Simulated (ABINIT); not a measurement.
# HgS (Cinnabar): one start, several treatments of the self-energy, part 2 of 2

How much does the gap of HgS (Cinnabar) depend on the approximation to the self-energy?

ABINIT 10.8.3; PBE and many-body steps on it, plane waves. Known limits of the many-body steps: not at the basis limit; no spin-orbit coupling; coarse k mesh.

So far. Step 5 (G0W0, Hybertsen-Louie plasmon pole): Against G0W0 in ABINIT (3×3×2 mesh, 340 bands, screening to 152.4 eV, Godby-Needs plasmon pole), the gap moves by +0.099 eV. Step 6 (G0W0, von der Linden-Horsch plasmon pole): Against G0W0 in ABINIT (3×3×2 mesh, 340 bands, screening to 152.4 eV, Godby-Needs plasmon pole), the gap moves by +0.115 eV.

### Step 7. G0W0, Engel-Farid plasmon pole

Level of this step: G0W0 on PBE, plane waves, norm-conserving pseudopotentials (ABINIT).

File run.abi:

```
acell 3*1.0 Angstrom
rprim 
  4.145000000008 -0.000000000002 0.000000000000
  -2.072500000002 3.589675298694 0.000000000000
  0.000000000000 0.000000000000 9.496000000000
ntypat 2
znucl 80 16
natom 6
typat 1 1 1 2 2 2
xred 
  0.719800000000 0.000000000000 0.666666666667
  0.000000000000 0.719800000000 0.333333333333
  0.280200000000 0.280200000000 0.000000000000
  0.488900000000 0.000000000000 0.166666666667
  0.000000000000 0.488900000000 0.833333333333
  0.511100000000 0.511100000000 0.500000000000
pp_dirpath "pseudos"
pseudos "Hg.upf, S.upf"
ecut 29
ngkpt 3 3 2
nshiftk 1
shiftk 0 0 0
kptopt 1
chksymbreak 0
istwfk *1
occopt 1
irdwfk 1
optdriver 4
nband 340
gwcalctyp 0
ecutsigx 29
symsigma 1
nkptgw 1
kptgw 
  0.0000000000 0.0000000000 0.0000000000
bdgw 
  38 42
ecuteps 5.6
irdscr 1
ppmodel 4
indata_prefix "in"
outdata_prefix "out"
tmpdata_prefix "tmp"
```

The run is started by

```bash
$ OMP_NUM_THREADS=1 mpirun -n 16 abinit run.abi > log
```

Log:

```text
.Version 10.8.3 of ABINIT. v10.8.2 released Aug 2026.

 Symmetries : space group P3_2 2 1 (#154); Bravais hP (primitive hexag.)
[... echo of the input left out ...]
== DATASET  1 ==================================================================
-   mpi_nproc: 16, omp_nthreads: 1 (-1 if OMP is not activated)

--- !DatasetInfo
iteration_state: {dtset: 1, }
dimensions: {natom: 6, nkpt: 6, mband: 340, nsppol: 1, nspinor: 1, nspden: 1, mpw: 7195, }
cutoff_energies: {ecut:  29.0, pawecutdg:  -1.0, }
[...]
40   6.969 -14.971 -11.802  -2.822   0.811  -0.233 -14.690   0.282   7.251
       41   8.914 -11.785  -7.668  -3.848   0.822  -0.216 -11.564   0.221   9.135
       42   8.914 -11.785  -7.668  -3.848   0.822  -0.216 -11.564   0.221   9.135

== END DATASET(S) ==============================================================
================================================================================

 -outvars: echo values of variables after computation  --------
           etotal      0.0000000000E+00
            nband         340
             nkpt           6
          spgroup         154
 [... the other variables as echoed above ...]

 Calculation completed.
```

It took 23 s on 16 MPI ranks of Arm Neoverse V1, shared host; peak memory 3.5 GiB.

This step gave:

| Property | Result |
| --- | --- |
| G0W0 gap on the points computed | 2.315 eV |
| starting gap on the mesh | 1.441 eV |
| k of the valence top | 0, 0, 0 |
| k of the conduction bottom | 0, 0, 0 |
| least direct G0W0 gap on the computed points | 2.315 eV |

Against G0W0 in ABINIT (3×3×2 mesh, 340 bands, screening to 152.4 eV, Godby-Needs plasmon pole), the gap moves by +0.009 eV.

### Step 8. One-shot SEX

This step: one-shot SEX on PBE, plane waves, norm-conserving pseudopotentials.

Changes to run.abi since step 7:

```diff
@@ -29,3 +29,3 @@
 nband 340
-gwcalctyp 0
+gwcalctyp 6
 ecutsigx 29
@@ -39,3 +39,2 @@
 irdscr 1
-ppmodel 4
 indata_prefix "in"
```

Log:

```text
.Version 10.8.3 of ABINIT. v10.8.2 released Aug 2026.

 Symmetries : space group P3_2 2 1 (#154); Bravais hP (primitive hexag.)
[... echo of the input left out ...]
== DATASET  1 ==================================================================
-   mpi_nproc: 16, omp_nthreads: 1 (-1 if OMP is not activated)

--- !DatasetInfo
iteration_state: {dtset: 1, }
dimensions: {natom: 6, nkpt: 6, mband: 340, nsppol: 1, nspinor: 1, nspden: 1, mpw: 7195, }
cutoff_energies: {ecut:  29.0, pawecutdg:  -1.0, }
[...]
40   6.969 -14.971 -11.802   6.264   1.000   0.000  -5.538   9.433  16.402
       41   8.914 -11.785  -7.668   3.925   1.000   0.000  -3.743   8.042  16.956
       42   8.914 -11.785  -7.668   3.925   1.000   0.000  -3.743   8.042  16.956

== END DATASET(S) ==============================================================
================================================================================

 -outvars: echo values of variables after computation  --------
           etotal      0.0000000000E+00
            nband         340
             nkpt           6
          spgroup         154
 [... the other variables as echoed above ...]

 Calculation completed.
```

Elapsed: 4.2 s, on 16 MPI ranks; peak memory 1.8 GiB.

Numbers from this step:

- quasiparticle gap on the points computed: 2.299 eV
- starting gap on the mesh: 1.441 eV
- k of the valence top: 0, 0, 0
- k of the conduction bottom: 0, 0, 0
- least direct quasiparticle gap on the computed points: 2.299 eV

Against G0W0 in ABINIT (3×3×2 mesh, 340 bands, screening to 152.4 eV, Godby-Needs plasmon pole), the gap moves by −0.007 eV.

### Step 9. One-shot COHSEX

This step: one-shot COHSEX on PBE, plane waves, norm-conserving pseudopotentials.

Changes to run.abi since step 8:

```diff
@@ -29,3 +29,3 @@
 nband 340
-gwcalctyp 6
+gwcalctyp 7
 ecutsigx 29
```

Log:

```text
.Version 10.8.3 of ABINIT. v10.8.2 released Aug 2026.

 Symmetries : space group P3_2 2 1 (#154); Bravais hP (primitive hexag.)
[... echo of the input left out ...]
== DATASET  1 ==================================================================
-   mpi_nproc: 16, omp_nthreads: 1 (-1 if OMP is not activated)

--- !DatasetInfo
iteration_state: {dtset: 1, }
dimensions: {natom: 6, nkpt: 6, mband: 340, nsppol: 1, nspinor: 1, nspden: 1, mpw: 7195, }
cutoff_energies: {ecut:  29.0, pawecutdg:  -1.0, }
[...]
40   6.969 -14.971 -11.802  -4.645   1.000   0.000 -16.447  -1.476   5.493
       41   8.914 -11.785  -7.668  -5.390   1.000   0.000 -13.058  -1.273   7.641
       42   8.914 -11.785  -7.668  -5.390   1.000   0.000 -13.058  -1.273   7.641

== END DATASET(S) ==============================================================
================================================================================

 -outvars: echo values of variables after computation  --------
           etotal      0.0000000000E+00
            nband         340
             nkpt           6
          spgroup         154
 [... the other variables as echoed above ...]

 Calculation completed.
```

The job ended after 4.1 s (16 MPI ranks; peak memory 1.8 GiB).

This step gave:

| Property | Result |
| --- | --- |
| quasiparticle gap on the points computed | 2.710 eV |
| starting gap on the mesh | 1.441 eV |
| k of the valence top | 0, 0, 0 |
| k of the conduction bottom | 0, 0, 0 |
| least direct quasiparticle gap on the computed points | 2.710 eV |

Against G0W0 in ABINIT (3×3×2 mesh, 340 bands, screening to 152.4 eV, Godby-Needs plasmon pole), the gap moves by +0.404 eV.

### Step 10. One-shot Hartree-Fock

This step: one-shot Hartree-Fock on PBE, plane waves, norm-conserving pseudopotentials.

Changes to run.abi since step 9:

```diff
@@ -28,4 +28,4 @@
 optdriver 4
-nband 340
-gwcalctyp 7
+nband 43
+gwcalctyp 5
 ecutsigx 29
@@ -37,4 +37,4 @@
   38 42
-ecuteps 5.6
-irdscr 1
+ixc_sigma 40
+fftgw 31
 indata_prefix "in"
```

Log:

```text
.Version 10.8.3 of ABINIT. v10.8.2 released Aug 2026.

 Symmetries : space group P3_2 2 1 (#154); Bravais hP (primitive hexag.)
[... echo of the input left out ...]
== DATASET  1 ==================================================================
-   mpi_nproc: 16, omp_nthreads: 1 (-1 if OMP is not activated)

--- !DatasetInfo
iteration_state: {dtset: 1, }
dimensions: {natom: 6, nkpt: 6, mband: 43, nsppol: 1, nspinor: 1, nspden: 1, mpw: 7195, }
cutoff_energies: {ecut:  29.0, pawecutdg:  -1.0, }
[...]
40   6.969 -14.971 -11.802   0.000   1.000   0.000 -11.802   3.169  10.138
       41   8.914 -11.785  -7.668   0.000   1.000   0.000  -7.668   4.117  13.031
       42   8.914 -11.785  -7.668   0.000   1.000   0.000  -7.668   4.117  13.031

== END DATASET(S) ==============================================================
================================================================================

 -outvars: echo values of variables after computation  --------
           etotal      0.0000000000E+00
            nband          43
             nkpt           6
          spgroup         154
 [... the other variables as echoed above ...]

 Calculation completed.
```

Wall time 3.4 s (16 MPI ranks); peak memory 1.7 GiB.

Numbers from this step:

```yaml
quasiparticle_gap_on_the_points_computed: 7.212 eV
starting_gap_on_the_mesh: 1.441 eV
k_of_the_valence_top: 0, 0, 0
k_of_the_conduction_bottom: 0, 0, 0
least_direct_quasiparticle_gap_on_the_computed_points: 7.212 eV
```

Against G0W0 in ABINIT (3×3×2 mesh, 340 bands, screening to 152.4 eV, Godby-Needs plasmon pole), the gap moves by +4.906 eV.

### Step 11. Screening, 3×3×2 mesh, 340 bands, screening to 152.4 eV

This step: RPA screening on PBE, plane waves, norm-conserving pseudopotentials.

Changes to run.abi since step 10:

```diff
@@ -27,14 +27,11 @@
 irdwfk 1
-optdriver 4
-nband 43
-gwcalctyp 5
-ecutsigx 29
-symsigma 1
-nkptgw 1
-kptgw 
-  0.0000000000 0.0000000000 0.0000000000
-bdgw 
-  38 42
-ixc_sigma 40
-fftgw 31
+optdriver 3
+nband 340
+ecuteps 5.6
+inclvkb 2
+awtr 1
+symchi 1
+gwcalctyp 1
+nfreqre 0
+nfreqim 16
 indata_prefix "in"
```

Log:

```text
.Version 10.8.3 of ABINIT. v10.8.2 released Aug 2026.

 Symmetries : space group P3_2 2 1 (#154); Bravais hP (primitive hexag.)
[... echo of the input left out ...]
== DATASET  1 ==================================================================
-   mpi_nproc: 16, omp_nthreads: 1 (-1 if OMP is not activated)

--- !DatasetInfo
iteration_state: {dtset: 1, }
dimensions: {natom: 6, nkpt: 6, mband: 340, nsppol: 1, nspinor: 1, nspden: 1, mpw: 7195, }
cutoff_energies: {ecut:  29.0, pawecutdg:  -1.0, }
electrons: {nelect:   7.80000000E+01, charge:   0.00000000E+00, occopt:   1.00000000E+00, tsmear:   1.00000000E-02, }

 SCREENING: Calculation of the susceptibility and dielectric matrices

 Based on a program developped by R.W. Godby, V. Olevano, G. Onida, and L. Reining.
 Incorporated in ABINIT by V. Olevano, G.-M. Rignanese, and M. Torrent.
.Using double precision arithmetic ; gwpc =  8

[... cell and pseudopotentials left out ...]
--------------------------------------------------------------------------------

 ==== K-mesh for the wavefunctions ====
 Number of points in the irreducible wedge :     6
[... list of points left out ...]
 Together with  6 symmetry operations and time-reversal symmetry
 yields    18 points in the full Brillouin Zone.

 ==== Q-mesh for the screening function ====
 Number of points in the irreducible wedge :     6
[... list of points left out ...]
 Together with  6 symmetry operations and time-reversal symmetry
 yields    18 points in the full Brillouin Zone.

 setmesh: FFT mesh size selected  =    25x   25x   72
          total number of points  =        45000

 vcoul_init : cutoff-mode = AUXILIARY_FUNCTION
 q-points for optical limit:   1
     1)      0.000010    0.000020    0.000030

- screening: taking advantage of time-reversal symmetry
- Maximum band index for partially occupied states nbvw = 39
- Remaining bands to be divided among processors   nbcw = 301
- Number of bands treated by each node ~18

 Number of electrons calculated from density =   78.0000; Expected =   78.0000
 average of density, n =  0.081805
 r_s =    1.4290
 omega_plasma =   27.5895 [eV]

 calculating chi0 at frequencies [eV] :
  1    0.000000E+00    0.000000E+00
  2    0.000000E+00    5.107465E+03
  3    0.000000E+00    9.547064E+02
[...]
16    0.000000E+00    7.755887E-01
 17    0.000000E+00    1.449759E-01

--------------------------------------------------------------------------------
  q-point number  1        q = ( 0.000000, 0.000000, 0.000000) [r.l.u.]
--------------------------------------------------------------------------------
[... chi0 elements left out ...]
  [... further frequencies ...]

 No. of calculated frequencies >  15, stop printing
 For q-point:  0.000010 0.000020 0.000030
  dielectric constant =   8.5232
  dielectric constant without local fields =   9.9100

  Average fulfillment of the sum rule on Im[epsilon] for q-point    1 :     82.84  [%]
[... wings left out ...]
  q-point number  2        q = ( 0.333333, 0.000000, 0.000000) [r.l.u.]
--------------------------------------------------------------------------------
[... chi0 elements left out ...]
  [... further frequencies ...]

 No. of calculated frequencies >  15, stop printing
  Average fulfillment of the sum rule on Im[epsilon] for q-point    2 :     83.88  [%]

 [... 4 further q-points ...]
```

It took 14 min on 16 MPI ranks; peak memory 8.2 GiB; 3.9 h of CPU time.

This step gave:

```yaml
eps_infinity_with_local_fields_on_this_mesh_along_the_program_s_q_direction: 8.523
the_same_without_local_fields: 9.91
plasma_frequency: 27.59 eV
plane_waves_in_the_screening_matrix: 589
```

### Step 12. G0W0, analytic continuation

This step: G0W0 on PBE, plane waves, norm-conserving pseudopotentials.

Changes to run.abi since step 11:

```diff
@@ -27,11 +27,17 @@
 irdwfk 1
-optdriver 3
+optdriver 4
 nband 340
+gwcalctyp 1
+ecutsigx 29
+symsigma 1
+nkptgw 1
+kptgw 
+  0.0000000000 0.0000000000 0.0000000000
+bdgw 
+  38 42
 ecuteps 5.6
-inclvkb 2
-awtr 1
-symchi 1
-gwcalctyp 1
-nfreqre 0
-nfreqim 16
+irdscr 1
+nomegasi 12
+omegasimax 25 eV
+gwmem 01
 indata_prefix "in"
```

Log:

```text
.Version 10.8.3 of ABINIT. v10.8.2 released Aug 2026.

 Symmetries : space group P3_2 2 1 (#154); Bravais hP (primitive hexag.)
[... echo of the input left out ...]
== DATASET  1 ==================================================================
-   mpi_nproc: 16, omp_nthreads: 1 (-1 if OMP is not activated)

--- !DatasetInfo
iteration_state: {dtset: 1, }
dimensions: {natom: 6, nkpt: 6, mband: 340, nsppol: 1, nspinor: 1, nspden: 1, mpw: 7195, }
cutoff_energies: {ecut:  29.0, pawecutdg:  -1.0, }
[...]
39  -0.720 -14.925 -17.528   2.103   0.703  -0.420 -15.272  -0.347  -1.067
[...]
42   2.665 -11.785  -7.668  -3.703   0.786  -0.272 -11.461   0.324   2.989
       42   0.000   0.000   0.000  -0.032  -0.021  -0.034  -0.034  -0.034  -0.034

== END DATASET(S) ==============================================================
================================================================================

 -outvars: echo values of variables after computation  --------
           etotal      0.0000000000E+00
            nband         340
             nkpt           6
          spgroup         154
 [... the other variables as echoed above ...]

 Calculation completed.
```

Run time: 15 s. Hardware: 16 MPI ranks; peak memory 6.6 GiB; 4 min of CPU time.

Numbers from this step:

- G0W0 gap on the points computed: 2.098 eV
- starting gap on the mesh: 1.441 eV
- k of the valence top: 0, 0, 0
- k of the conduction bottom: 0, 0, 0
- least direct G0W0 gap on the computed points: 2.098 eV

Against G0W0 in ABINIT (3×3×2 mesh, 340 bands, screening to 152.4 eV, Godby-Needs plasmon pole), the gap moves by −0.208 eV.

### Step 13. Side by side

Times are wall times on 16 MPI ranks of Arm Neoverse V1, shared host, good to a factor of about two. A run's time includes the screening step that it read.

| run | mesh | bands | screening cutoff (eV) | DFT gap (eV) | gap on the mesh (eV) | direct (eV) | ε∞ used | time |
| --- | --- | --- | --- | --- | --- | --- | --- | --- |
| G0W0, Godby-Needs plasmon pole | 3×3×2 | 340 | 152.4 | 1.441 | 2.306 | 2.306 | 8.52 | 3 min |
| G0W0, Hybertsen-Louie plasmon pole | 3×3×2 | 340 | 152.4 | 1.441 | 2.405 | 2.405 | 8.52 | 3 min |
| G0W0, von der Linden-Horsch plasmon pole | 3×3×2 | 340 | 152.4 | 1.441 | 2.421 | 2.421 | 8.52 | 3.1 min |
| G0W0, Engel-Farid plasmon pole | 3×3×2 | 340 | 152.4 | 1.441 | 2.315 | 2.315 | 8.52 | 3.2 min |
| one-shot SEX | 3×3×2 | 340 | 152.4 | 1.441 | 2.299 | 2.299 | 8.52 | 2.9 min |
| one-shot COHSEX | 3×3×2 | 340 | 152.4 | 1.441 | 2.710 | 2.710 | 8.52 | 2.9 min |
| one-shot Hartree-Fock | 3×3×2 | - | - | 1.441 | 7.212 | 7.212 | - | 3.4 s |
| G0W0, analytic continuation | 3×3×2 | 340 | 152.4 | 1.441 | 2.098 | 2.098 | 8.52 | 15 min |

### Step 14. What came out

```json
{"G0W0, Godby-Needs plasmon pole": "2.306 eV", "G0W0, Hybertsen-Louie plasmon pole": "2.405 eV", "G0W0, von der Linden-Horsch plasmon pole": "2.421 eV", "G0W0, Engel-Farid plasmon pole": "2.315 eV", "one-shot SEX": "2.299 eV", "one-shot COHSEX": "2.710 eV", "one-shot Hartree-Fock": "7.212 eV", "G0W0, analytic continuation": "2.098 eV", "known limits": "not at the basis limit; no spin-orbit coupling; coarse k mesh"}
```

What this shows: G0W0, Hybertsen-Louie plasmon pole: +0.099 eV against G0W0, Godby-Needs plasmon pole. G0W0, von der Linden-Horsch plasmon pole: +0.115 eV against G0W0, Godby-Needs plasmon pole. G0W0, Engel-Farid plasmon pole: +0.009 eV against G0W0, Godby-Needs plasmon pole. One-shot SEX: −0.007 eV against G0W0, Godby-Needs plasmon pole. One-shot COHSEX: +0.404 eV against G0W0, Godby-Needs plasmon pole. One-shot Hartree-Fock: +4.906 eV against G0W0, Godby-Needs plasmon pole. G0W0, analytic continuation: −0.208 eV against G0W0, Godby-Needs plasmon pole. Bare exchange alone opens the gap to 7.21 eV; against G0W0, correlation takes back 4.91 eV. Static COHSEX lies above G0W0: it lacks the factor Z and overstates the Coulomb hole of the filled states. Bands and cutoff are finite, so the gap is not at the basis limit. The miss can reach some tenths of an eV and take either sign; the mesh is an error of its own. In the G0W0 runs levels were corrected at 1 k point alone, so a gap called «on the mesh» is the least over those, and an edge elsewhere would be missed. The 3×3×2 mesh is coarse for this cell, which bears on the long-range parts of exchange and screening. The many-body steps are scalar-relativistic: spin-orbit coupling is not in them.

[Paths, hosts, dates, memory and timing lines, banners, echoed tables and standing remarks are left out of the program output.]

[Logs are printed without paths, hosts, clocks, repeated set-up lines and the standing remarks that a program may print on its own settings, such as how far it seeks lower states.]

[Runs of the session that timed out or met a known fault of the program may be left out.]

[Hosts, paths, dates, database ids (printed as entryN), source tags and the programs' standing remarks are cut or masked in the printed files.]

[G0W0 gaps are taken among the corrected bands and points alone; a level outside them can change the order at an edge.]

[Where the unnamed code stands beside ABINIT at settings called matched, ABINIT's density can come from a denser mesh and the files from another edition; pairs whose starting gaps differed by over 0.03 eV were left out, so agreement reads better than it is.]
